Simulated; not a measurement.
# Ion-sphere estimate of the Ewald energy and its pressure in hcp rhenium

The output of a plane-wave calculation often lists an Ewald energy, the electrostatic energy of the ions' point charges in a uniform compensating background. For hexagonal close-packed rhenium we estimate this term, and the pressure it exerts, from the atomic volume and the ionic charge alone. Such an estimate exposes a wrong valence charge, a wrong volume or a confusion between energy per atom and energy per two-atom cell.

## From the lattice to one sphere

In a neutral crystal the ion-ion, ion-electron and electron-electron energies each contain a divergent Coulomb term at $G=0$, and the three divergences cancel in the sum. A plane-wave code therefore drops them. For the ions alone, this amounts to placing point charges $Ze$ in a uniform background of opposite charge.

Each ion has a Wigner-Seitz cell holding background charge $-Ze$. The one approximation is to replace this cell by a sphere of the same volume $V_a$, with radius

$$r_s=\left(\frac{3V_a}{4\pi}\right)^{1/3}.$$

The sphere is neutral and spherically symmetric, so it has no field outside, and separate spheres do not interact. Two energies inside it remain. The attraction of the ion to the background is

$$E_1=-\frac{Z^2e^2}{4\pi\varepsilon_0}\int_0^{r_s}\frac{1}{r}\,\frac{3r^2}{r_s^3}\,dr=-\frac32\,\frac{Z^2e^2}{4\pi\varepsilon_0 r_s}.$$

The self-energy of the background follows from building it up shell by shell, each shell being brought to the charge already inside it:

$$E_2=\frac{Z^2e^2}{4\pi\varepsilon_0}\int_0^{r_s}\frac{1}{r}\left(\frac{r}{r_s}\right)^3\frac{3r^2}{r_s^3}\,dr=\frac35\,\frac{Z^2e^2}{4\pi\varepsilon_0 r_s}.$$

Together they give

$$E=-\frac{9}{10}\,\frac{Z^2e^2}{4\pi\varepsilon_0 r_s}.$$

Since $E\propto V_a^{-1/3}$, the pressure is

$$P=-\frac{dE}{dV_a}=\frac{E}{3V_a}.$$

## Rhenium in numbers

The volume comes from a computed relaxation in the local-density approximation (LDA). The charge is that of the pseudo-ion used in the run, which counts the 5s and 5p electrons as valence along with 5d and 6s. The starting structure of the relaxation came from the Crystallography Open Database.

| quantity | symbol | value | unit | origin |
| --- | --- | --- | --- | --- |
| volume an atom | $V_a$ | 14.334 | Å³ | computed [1] |
| valence charge of the Re pseudo-ion | $Z$ | 15 | e | property of the data set used in the run |

[1] Computed: unnamed code, plane-wave PAW DFT, LDA; relaxation of a reference phase for chemical potentials; PAW set soft_1.

Constants: $e^2/4\pi\varepsilon_0$ = 14.4 eV Å; 160.22 GPa per eV/Å³.

The runs behind the computed values (settings):

| task | program | k mesh | cutoff | occupations | volume an atom (Å³) |
| --- | --- | --- | --- | --- | --- |
| relaxation | unnamed code | 16×16×9 | 420 eV | fermi-dirac 0.05 eV | 14.334 |

The radius of the sphere is

$$r_s=\left(\frac{3\times14.334\ \text{Å}^3}{4\pi}\right)^{1/3}=1.5069\ \text{Å}.$$

The attraction of the ion to its background is

$$E_1=-1.5\times\frac{15^2\times14.4\ \text{eV Å}}{1.5069\ \text{Å}}=-3225.2\ \text{eV},$$

and the self-energy of the background is

$$E_2=0.6\times\frac{15^2\times14.4\ \text{eV Å}}{1.5069\ \text{Å}}=1290.1\ \text{eV}.$$

Their sum is the energy per atom:

$$E=-3225.2\ \text{eV}+1290.1\ \text{eV}=-1935.1\ \text{eV}.$$

With 160.22 GPa for one eV/Å³, the pressure is

$$P=\frac{-1935.1\ \text{eV}}{3\times14.334\ \text{Å}^3}\times160.22\ \frac{\text{GPa}}{\text{eV/Å}^3}=-7210\ \text{GPa}.$$

The negative sign means that this term pulls the crystal together.

## What the lattice sum adds

| quantity | estimate | reference | unit | estimate less reference |
| --- | --- | --- | --- | --- |
| electrostatic energy an atom, against the Ewald sum of the run | −1935.1 | −1926.0 (a) | eV | −9.1 (−0.5 %) |

(a) Full calculation, as in [1].

The reference is the Ewald sum of the run, which is exact for point charges on the given lattice. It uses the same volume and charge as the estimate, so errors of the LDA volume do not enter the difference. The rounding of $e^2/4\pi\varepsilon_0$ accounts for less than a tenth of an eV. The remaining 9 eV is therefore the cost of replacing the polyhedral cell by a sphere.

The direction of the miss is also fixed: the ion-sphere value is a lower bound to the energy of equal point charges in a uniform background, the Lieb–Narnhofer bound. The close-packed cell is nearly spherical, so the lattice comes close to the bound. A departure of $c/a$ from its ideal value raises the lattice energy a little.

The pressure is too negative by the same half per cent. If the lattice is scaled at fixed $c/a$, its exact Coulomb energy also varies as $V_a^{-1/3}$, and $P=E/3V_a$ holds for the Ewald sum as well.

Half a per cent is nevertheless far more than the energy differences between crystal structures. The sphere gives every structure of the same atomic volume the same energy, so it cannot rank them; that requires the exact sum.

## What the numbers depend on

The energy varies as $Z^2$. With only the seven 5d and 6s electrons as valence, it would fall to roughly a fifth at the same volume, although the metal would be the same. The volume matters much less: an error of 2 %, a usual size for LDA in such a metal, moves the energy by about 0.7 % and the pressure by nearly 3 %.

Neither result is a measurable property of rhenium. Only the sum with the Hartree and ion-electron terms is free of the convention for $G=0$. That sum also explains how a metal can sit at rest under so large a tension. If the electrons formed compact neutral atoms, moving these atoms apart would leave the total electrostatic energy unchanged, so the other two terms would have to cancel the volume dependence of the Ewald term. In the real metal the cancellation is large but incomplete, and the kinetic and exchange-correlation energies of the electrons together balance the rest.

## Range of validity

As an estimate of the Ewald term, the formula holds for equal ions in a bulk crystal with compact cells, at any volume. It fails for open or layered structures and for slabs with vacuum, where the cell is far from a sphere; there the lattice sum takes over. Ions of different charge need separate spheres, with volumes proportional to their charges so that each is neutral in the common background.

As a model of matter at temperature $T$, it requires strong coupling, $Z^2e^2/(4\pi\varepsilon_0 r_s)\gg k_BT$, so that the ions keep apart. When the thermal energy dominates, the ions form a weakly coupled plasma and Debye–Hückel theory applies. The uniform background itself becomes realistic only at extreme compression, where the electrons' kinetic energy outweighs their attraction to the ions. In rhenium at ordinary density the electrons gather around the ions, and a full electronic calculation is needed for the total energy and pressure.

Cost of the run (cell relaxation, LDA, Re, 2 atoms, k-mesh 16×16×9, cutoff 420 eV): 13 s of wall time on 2 threads of Arm Neoverse V2, shared host.
